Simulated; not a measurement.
**How fast states decay through GeS**

How good a tunnel barrier is GeS, and along which direction does it leak most?

Calculated with an electronic-structure code; PBE DFT, plane waves, PAW files, in the first sound run; inputs show where later runs differ.

Report form: the programs' logs are mostly left out.

### 1. The structure

Symmetry: Cmcm, No. 63, orthorhombic system. The conventional cell has a = 3.868 Å, b = 11.058 Å, c = 3.862 Å, α = 90.00°, β = 90.00°, γ = 90.00°. Nearest to Ge lie 5 S at 2.35 to 2.74 Å. Nearest to S lie 5 Ge at 2.35 to 2.74 Å. Farther neighbours and most contacts between anions are not listed.

As a file:

```cif
data_structure
_symmetry_space_group_name_H-M 'Cmcm'
_symmetry_Int_Tables_number 63
_cell_length_a 3.8682
_cell_length_b 11.0580
_cell_length_c 3.8618
_cell_angle_alpha 90.000
_cell_angle_beta 90.000
_cell_angle_gamma 90.000
_cell_volume 165.19
loop_
_atom_site_label
_atom_site_type_symbol
_atom_site_symmetry_multiplicity
_atom_site_Wyckoff_symbol
_atom_site_fract_x
_atom_site_fract_y
_atom_site_fract_z
_atom_site_occupancy
Ge1 Ge 4 c 0.00000 0.13830 0.25000 1
S1 S 4 c 0.00000 0.35090 0.25000 1
```

### 2. The bulk crystal and its band edges

The energy window and the wavevectors of the next steps follow from the band edges, so these are searched first, off the mesh as well.

input.yaml reads:

```yaml
crystal:
  lattice:
    - [1.9341189539, -5.5289978241, 0.0]
    - [1.9341189539, 5.5289978241, 0.0]
    - [0.0, 0.0, 3.86175071]
  atoms:
    - { symbol: Ge, position: [0.86169985, 0.13830015, 0.75] }
    - { symbol: Ge, position: [0.13830015, 0.86169985, 0.25] }
    - { symbol: S, position: [0.64909672, 0.35090328, 0.75] }
    - { symbol: S, position: [0.35090328, 0.64909672, 0.25] }
kpoints:
  mp_grid: { grid: [6, 6, 6] }
  band_path: { path: [VBM, CBM], npoints: 30 }
scf:
  occupations: { method: fixed }
hamiltonian:
  xc: pbe
output:
  eigenvalues: true
```

On the command line:

```
$ dft run input.yaml --threads 2 --pin off --max-ram 4096MiB --backend cpu --events-out ev --progress --plain --runs-dir out
```

Wall time 25 s (2 threads of Arm Neoverse N1, shared host); peak memory 0.37 GiB.

This step gave:

* free energy: -10394.9676 eV
* Fermi energy: 7.679 eV
* gap on the k-mesh: 0.5057 eV
* gap on path: 0.4935 eV, by band count; negative where bands overlap
* direct gap on path: 1.016 eV
* edge places on path: 0, 3.297 1/A along the path

The electronic bands at the labelled points (eV, zero at the Fermi level (highest filled level under fixed occupations); v1 is the highest filled band, c1 the lowest empty one):

```csv
point,v4,v3,v2,v1,c1,c2,c3,c4
VBM,-2.71,-1.73,-1.05,0.01,1.03,1.47,1.87,3.19
halfway,-3.59,-2.21,-1.43,-0.92,3.13,3.39,3.80,4.62
CBM,-2.86,-2.37,-1.97,-0.68,0.51,3.64,4.07,4.57
```

The searched edges give 0.494 eV, against 0.506 eV on the mesh.

### 3. Complex bands, plane (010)

This step: PBE DFT, plane waves, PAW files; complex bands by layer matching along the plane's normal.

The same crystal is laid in a cell whose first two vectors span the (010) plane (indices of the standard conventional cell, whose axes can be ordered otherwise than in the bulk input). At fixed energy and wavevector in the plane the solver finds all kz, real and complex. A few wavevectors are listed, (0, 0), (-0.3451, 0) and (0.5, 0) in units of the plane's reciprocal vectors; the slowest state needn't be among them.

input.yaml reads:

```yaml
crystal:
  lattice:
    - [3.86175071, 0.0, 0.0]
    - [0.0, 3.8682379078, 0.0]
    - [0.0, 1.9341189539, 5.5289978241]
  atoms:
    - { symbol: Ge, position: [0.25, 0.86169985, 0.2766003] }
    - { symbol: Ge, position: [0.75, 0.13830015, 0.7233997] }
    - { symbol: S, position: [0.25, 0.64909672, 0.70180656] }
    - { symbol: S, position: [0.75, 0.35090328, 0.29819344] }
kpoints:
  mp_grid: { grid: [6, 6, 6] }
scf:
  occupations: { method: fixed }
hamiltonian:
  xc: pbe
output:
  eigenvalues: true
  transmission:
    leads: [[0, 0]]
    kpoints: [[0.0, 0.0], [-0.3451, 0.0], [0.5, 0.0]]
    e_range: [-1.0, 1.49]
    de: 0.06
```

Wall time 24 s (2 threads); peak memory 0.4 GiB.

Numbers from this step:

| Quantity | Value |
| --- | --- |
| level to which the leads are filled | 0.2529 eV from the Fermi level |
| decay constant at the filling level, zone centre | 0.08075 Å⁻¹ |
| decay constant at the filling level, slowest listed point | 0.0807 Å⁻¹ |

K parallel (0, 0); values up to 1.5 1/Å, a degenerate pair printed once or twice; energies at which all values exceed this have no row. The Im kz of the slowest decaying states by energy, zero at the highest filled level on the SCF mesh:

```csv
energy (eV),decay 1 (Å⁻¹),decay 2 (Å⁻¹),decay 3 (Å⁻¹),decay 4 (Å⁻¹)
-1.000,0.145,0.447,0.461,0.537
-0.820,0.130,0.466,0.474,0.488
-0.640,0.284,0.301,0.496,0.512
-0.460,0.158,0.431,0.516,0.533
-0.280,0.138,0.487,0.533,0.551
-0.100,0.122,0.512,0.547,0.568
0.020,0.111,0.521,0.556,0.578
0.080,0.104,0.525,0.560,0.583
0.200,0.0895,0.529,0.568,0.593
0.380,0.0585,0.532,0.578,0.607
0.560,0.531,0.587,0.621,1.02
0.740,0.527,0.595,0.636,0.982
0.920,0.521,0.602,0.652,0.946
1.100,0.513,0.608,0.671,0.905
1.280,0.503,0.613,0.698,0.853
1.460,0.491,0.617,0.763,0.904
```

K parallel (-0.3451, 0); values up to 1.5 1/Å, a degenerate pair printed once or twice; energies at which all values exceed this have no row. Table of Im kz of the slowest decaying states by energy, zero at the highest filled level on the SCF mesh:

```csv
energy (eV),decay 1 (Å⁻¹),decay 2 (Å⁻¹),decay 3 (Å⁻¹),decay 4 (Å⁻¹)
-1.000,0.0753,0.178,0.253,0.601
-0.880,0.129,0.179,0.257,0.605
-0.760,0.159,0.162,0.260,0.606
-0.640,0.120,0.180,0.266,0.606
-0.520,0.196,0.275,0.604,0.624
-0.400,0.208,0.295,0.574,0.601
-0.280,0.215,0.346,0.498,0.597
-0.160,0.218,0.417,0.591,1.40
-0.040,0.216,0.420,0.584,1.39
0.020,0.0316,0.214,0.423,0.580
0.080,0.0864,0.212,0.426,0.576
0.200,0.126,0.203,0.431,0.567
0.380,0.160,0.175,0.434,0.551
0.500,0.163,0.432,0.538,1.34
0.620,0.154,0.428,0.524,1.33
0.740,0.140,0.422,0.509,1.31
0.860,0.119,0.414,0.491,1.30
0.980,0.0777,0.404,0.471,1.29
1.100,0.0722,0.392,0.449,1.28
1.220,0.0696,0.378,0.422,1.27
1.340,0.0537,0.365,0.390,1.25
1.460,0.0135,0.347,0.354,1.24
```

K parallel (0.5, 0); values up to 1.5 1/Å, a degenerate pair printed once or twice; energies at which all values exceed this have no row. Im kz of the slowest decaying states against energy, zero at the highest filled level on the SCF mesh:

```csv
energy (eV),decay 1 (Å⁻¹),decay 2 (Å⁻¹),decay 3 (Å⁻¹)
-1.000,0.238,0.549,-
-0.940,0.204,0.551,-
-0.820,0.219,0.551,-
-0.760,0.228,0.551,-
-0.640,0.238,0.549,-
-0.580,0.0883,0.241,0.548
-0.520,0.160,0.243,0.546
-0.400,0.228,0.247,0.541
-0.340,0.248,0.249,0.538
-0.220,0.250,0.278,0.531
-0.160,0.251,0.287,0.527
-0.040,0.251,0.301,0.518
0.020,0.251,0.305,0.513
0.080,0.251,0.308,0.508
0.200,0.251,0.309,0.496
0.260,0.250,0.309,0.490
0.380,0.248,0.304,0.475
0.440,0.247,0.301,0.467
0.500,0.246,0.296,0.459
0.620,0.243,0.284,0.441
0.680,0.241,0.276,0.431
0.800,0.238,0.257,0.409
0.860,0.235,0.245,0.396
0.980,0.217,0.230,0.369
1.040,0.199,0.228,0.353
1.100,0.178,0.225,0.336
1.220,0.119,0.218,0.296
1.280,0.0657,0.215,0.272
1.400,0.207,0.211,-
1.460,0.168,0.202,-
```

At the listed wavevectors the last open channel is at -0.04 eV and the next at +0.56 eV on the grid. At +0.26 eV, the grid energy nearest the filling level (the middle of the gap on the SCF mesh), the slowest state at the listed wavevectors decays with κ = 0.0807 Å⁻¹, its amplitude falling by e over 12 Å. Through 1 nm of this crystal that state's transmission falls by exp(−2 × 0.0807 Å⁻¹ × 10 Å) = 0.20.

### 4. Decay over the two-dimensional zone

The listed points could miss the slowest state, so one energy near mid-gap is solved on a mesh of 12×12.

Edit input.yaml of step 3 so:

```diff
@@ -18,6 +18,2 @@
   eigenvalues: true
-  transmission:
-    leads: [[0, 0]]
-    kpoints: [[0.0, 0.0], [-0.3451, 0.0], [0.5, 0.0]]
-    e_range: [-1.0, 1.49]
-    de: 0.06
+  transmission: { leads: [[0, 0]], kmesh: [12, 12], e_range: [0.25, 0.26], de: 0.05 }
```

Elapsed: 36 s, on 2 threads; peak memory 0.42 GiB; 65 s of CPU time.

This step gave:

```yaml
least_decay_constant_on_the_mesh: 0.0823 Å⁻¹
```

Slowest decay constant (1/Å; 0 where a channel is open) over k1 and k2. At 0.2500 eV from the Fermi level.

Values, 12 rows by 12 columns:
```
0.329 0.330 0.332 0.212 0.175 0.204 0.198 0.204 0.175 0.212 0.332 0.330
0.335 0.334 0.211 0.163 0.173 0.171 0.135 0.171 0.173 0.163 0.211 0.334
0.331 0.212 0.163 0.161 0.157 0.128 0.118 0.128 0.157 0.161 0.163 0.212
0.206 0.172 0.171 0.156 0.122 0.102 0.095 0.102 0.122 0.156 0.171 0.172
0.204 0.195 0.166 0.129 0.106 0.090 0.083 0.090 0.106 0.129 0.166 0.195
0.250 0.227 0.124 0.119 0.103 0.088 0.082 0.088 0.103 0.119 0.124 0.227
0.204 0.195 0.166 0.129 0.106 0.090 0.083 0.090 0.106 0.129 0.166 0.195
0.206 0.172 0.171 0.156 0.122 0.102 0.095 0.102 0.122 0.156 0.171 0.172
0.331 0.212 0.163 0.161 0.157 0.128 0.118 0.128 0.157 0.161 0.163 0.212
0.335 0.334 0.211 0.163 0.173 0.171 0.135 0.171 0.173 0.163 0.211 0.334
0.329 0.330 0.332 0.212 0.175 0.204 0.198 0.204 0.175 0.212 0.332 0.330
0.327 0.329 0.334 0.340 0.214 0.206 0.278 0.206 0.214 0.340 0.334 0.329
```
Columns: k1 (b1) from -0.5 to 0.417; rows upwards: k2 (b2) from -0.5 to 0.417.

The least value on the mesh is 0.0823 Å⁻¹ at +0.25 eV. At that energy the listed points give about 0.0822 Å⁻¹ by interpolation, so the mesh holds no clearly slower state.

### 5. Decaying states in the gap, plane (001)

The same for the (001) plane, at (0, 0), (-0.5, 0) and (0.5, 0) (two of them one point), to see how the decay depends on direction.

input.yaml reads:

```yaml
crystal:
  lattice:
    - [5.8575278972, 0.0, 0.0]
    - [1.2772678828, 3.6512807708, 0.0]
    - [0.0, 0.0, 3.86175071]
  atoms:
    - { symbol: Ge, position: [0.2766003, 0.86169985, 0.75] }
    - { symbol: Ge, position: [0.7233997, 0.13830015, 0.25] }
    - { symbol: S, position: [0.70180656, 0.64909672, 0.75] }
    - { symbol: S, position: [0.29819344, 0.35090328, 0.25] }
kpoints:
  mp_grid: { grid: [6, 6, 6] }
scf:
  occupations: { method: fixed }
hamiltonian:
  xc: pbe
output:
  eigenvalues: true
  transmission:
    leads: [[0, 0]]
    kpoints: [[0.0, 0.0], [-0.5, 0.0], [0.5, 0.0]]
    e_range: [-1.0, 1.49]
    de: 0.06
```

It took 42 s on 2 threads; peak memory 0.52 GiB; 81 s of CPU time.

Numbers from this step:

```yaml
decay_constant_at_the_filling_level_zone_centre: 0.1348 Å⁻¹
decay_constant_at_the_filling_level_slowest_listed_point: 0.073 Å⁻¹
```

K parallel (0, 0); values up to 1.5 1/Å, a degenerate pair printed once or twice; energies at which all values exceed this have no row. Im kz of the slowest decaying states against energy, zero at the highest filled level on the SCF mesh:

```csv
energy (eV),decay 1 (Å⁻¹),decay 2 (Å⁻¹),decay 3 (Å⁻¹),decay 4 (Å⁻¹)
-1.000,0.279,0.498,0.644,1.30
-0.880,0.285,0.487,0.635,1.29
-0.820,0.287,0.482,0.631,1.28
-0.700,0.291,0.469,0.622,1.26
-0.580,0.102,0.292,0.455,0.614
-0.520,0.160,0.292,0.447,0.611
-0.400,0.240,0.291,0.427,0.603
-0.340,0.0233,0.276,0.291,0.413
-0.220,0.0815,0.288,0.362,0.593
-0.100,0.107,0.283,0.376,0.587
-0.040,0.115,0.281,0.382,0.583
0.020,0.122,0.278,0.387,0.580
0.080,0.127,0.275,0.392,0.577
0.200,0.133,0.267,0.401,0.571
0.260,0.135,0.263,0.405,0.568
0.380,0.135,0.253,0.412,0.562
0.500,0.132,0.242,0.419,0.557
0.560,0.129,0.236,0.421,0.554
0.680,0.120,0.222,0.427,0.548
0.800,0.107,0.205,0.432,0.542
0.860,0.0981,0.196,0.434,0.540
0.980,0.0734,0.176,0.438,0.534
1.040,0.0546,0.164,0.440,0.531
1.160,0.136,0.444,0.525,0.976
1.280,0.0987,0.448,0.519,0.952
1.340,0.0718,0.450,0.516,0.939
1.460,0.454,0.510,0.912,1.37
```

K parallel (-0.5, 0); values up to 1.5 1/Å, a degenerate pair printed once or twice; energies at which all values exceed this have no row. The Im kz of the slowest decaying states by energy, zero at the highest filled level on the SCF mesh:

```csv
energy (eV),decay 1 (Å⁻¹),decay 2 (Å⁻¹),decay 3 (Å⁻¹),decay 4 (Å⁻¹)
-1.000,0.287,0.439,0.625,0.912
-0.880,0.297,0.415,0.599,0.898
-0.820,0.301,0.397,0.585,0.891
-0.700,0.307,0.332,0.559,0.877
-0.580,0.296,0.311,0.534,0.864
-0.520,0.312,0.327,0.523,0.857
-0.400,0.314,0.369,0.501,0.844
-0.340,0.314,0.385,0.491,0.838
-0.220,0.313,0.411,0.470,0.825
-0.100,0.311,0.431,0.447,0.812
-0.040,0.310,0.433,0.441,0.806
0.020,0.015,0.308,0.417,0.451
0.080,0.0428,0.306,0.397,0.462
0.200,0.0662,0.301,0.341,0.489
0.260,0.0730,0.298,0.305,0.506
0.380,0.0812,0.215,0.291,0.547
0.500,0.0452,0.0840,0.282,0.632
0.560,0.0836,0.278,0.554,0.677
0.680,0.0791,0.268,0.505,0.705
0.800,0.0691,0.256,0.481,0.720
0.860,0.0612,0.249,0.471,0.718
0.980,0.0337,0.235,0.455,0.707
1.040,0.227,0.448,0.701,0.738
1.160,0.210,0.435,0.691,0.744
1.280,0.189,0.423,0.680,0.748
1.340,0.178,0.417,0.675,0.749
1.460,0.151,0.406,0.665,0.752
```

K parallel (-0.5, 0). The Re kz of states that move upwards by energy, zero at the highest filled level on the SCF mesh:

```csv
energy (eV),channel 1 (Å⁻¹),channel 2 (Å⁻¹),channel 3 (Å⁻¹)
-1.000,-0.517,0.312,0.768
-0.940,-0.468,0.324,0.791
-0.820,-0.798,-0.361,0.346
-0.760,-0.782,-0.289,0.358
-0.640,-0.751,0.381,-
-0.580,-0.737,0.393,-
-0.520,-0.723,0.404,-
-0.400,-0.696,0.429,-
-0.340,-0.682,0.442,-
-0.220,-0.654,0.469,-
-0.160,-0.638,0.484,-
-0.040,-0.601,0.521,-
0.020,-,-,-
0.080,-,-,-
0.200,-,-,-
0.260,-,-,-
0.380,-,-,-
0.440,-,-,-
0.500,-,-,-
0.620,0.200,-,-
0.680,0.246,-,-
0.800,0.317,-,-
0.860,0.347,-,-
0.980,0.399,-,-
1.040,-0.551,0.422,0.593
1.100,-0.526,0.445,0.620
1.220,-0.496,0.486,0.655
1.280,-0.484,0.505,0.669
1.400,-0.462,0.542,0.696
1.460,-0.451,0.559,0.708
```

K parallel (0.5, 0); values up to 1.5 1/Å, a degenerate pair printed once or twice; energies at which all values exceed this have no row. Im kz of the slowest decaying states against energy, zero at the highest filled level on the SCF mesh:

```csv
energy (eV),decay 1 (Å⁻¹),decay 2 (Å⁻¹),decay 3 (Å⁻¹),decay 4 (Å⁻¹)
-1.000,0.287,0.439,0.625,0.912
-0.880,0.297,0.415,0.599,0.898
-0.760,0.304,0.373,0.572,0.884
-0.640,0.247,0.309,0.546,0.871
-0.520,0.312,0.327,0.523,0.857
-0.400,0.314,0.369,0.501,0.844
-0.280,0.314,0.399,0.480,0.831
-0.160,0.313,0.421,0.459,0.818
-0.040,0.310,0.433,0.441,0.806
0.020,0.015,0.308,0.417,0.451
0.080,0.0428,0.306,0.397,0.462
0.200,0.0662,0.301,0.341,0.489
0.380,0.0812,0.215,0.291,0.547
0.500,0.0452,0.0840,0.282,0.632
0.620,0.0820,0.273,0.524,0.694
0.740,0.0749,0.262,0.492,0.714
0.860,0.0612,0.249,0.471,0.718
0.980,0.0337,0.235,0.455,0.707
1.100,0.219,0.442,0.696,0.741
1.220,0.200,0.429,0.685,0.746
1.340,0.178,0.417,0.675,0.749
1.460,0.151,0.406,0.665,0.752
```

K parallel (0.5, 0). Table of Re kz of states that move upwards by energy, zero at the highest filled level on the SCF mesh:

```csv
energy (eV),channel 1 (Å⁻¹),channel 2 (Å⁻¹),channel 3 (Å⁻¹)
-1.000,-0.517,0.312,0.768
-0.880,-0.418,0.335,0.811
-0.760,-0.782,-0.289,0.358
-0.640,-0.751,0.381,-
-0.520,-0.723,0.404,-
-0.400,-0.696,0.429,-
-0.280,-0.668,0.455,-
-0.160,-0.638,0.484,-
-0.040,-0.601,0.521,-
0.020,-,-,-
0.080,-,-,-
0.200,-,-,-
0.260,-,-,-
0.380,-,-,-
0.500,-,-,-
0.620,0.200,-,-
0.740,0.284,-,-
0.860,0.347,-,-
0.980,0.399,-,-
1.100,-0.526,0.445,0.620
1.220,-0.496,0.486,0.655
1.340,-0.472,0.524,0.683
1.460,-0.451,0.559,0.708
```

At the listed wavevectors the last open channel is at -0.04 eV and the next at +0.56 eV on the grid. At +0.26 eV, the grid energy nearest the filling level (the middle of the gap on the SCF mesh), the slowest state at the listed wavevectors decays with κ = 0.073 Å⁻¹, its amplitude falling by e over 14 Å; the first such run, plane (010), gave 0.0807 Å⁻¹.

### 6. Outcome

```
band gap                                         : 0.493 eV
least decay constant at mid-gap, normal to (010) : 0.0807 Å⁻¹
least decay constant at mid-gap, normal to (001) : 0.073 Å⁻¹
least decay constant on a mesh, normal to (010)  : 0.0823 Å⁻¹
```

**Reading.** With PBE, the slowest decay at the wavevectors tried is κ = 0.073 Å⁻¹, normal to (001). Through such a film the transmission near mid-gap falls as exp(−2κd), a factor of ten every 16 Å. The directions tried decay at nearly the same rate. A free electron under a barrier of half the gap would need a mass of 0.082 mₑ to decay at this rate. The slowest decay isn't at the zone centre. A semilocal functional narrows gaps, so real decay constants are likely larger.

[Logs are printed without paths, hosts, clocks, repeated set-up lines and the standing remarks that a program may print on its own settings, such as how far it seeks lower states.]

[Hosts, paths, dates, database ids (printed as entryN), source tags and the programs' standing remarks are cut or masked in the printed files.]
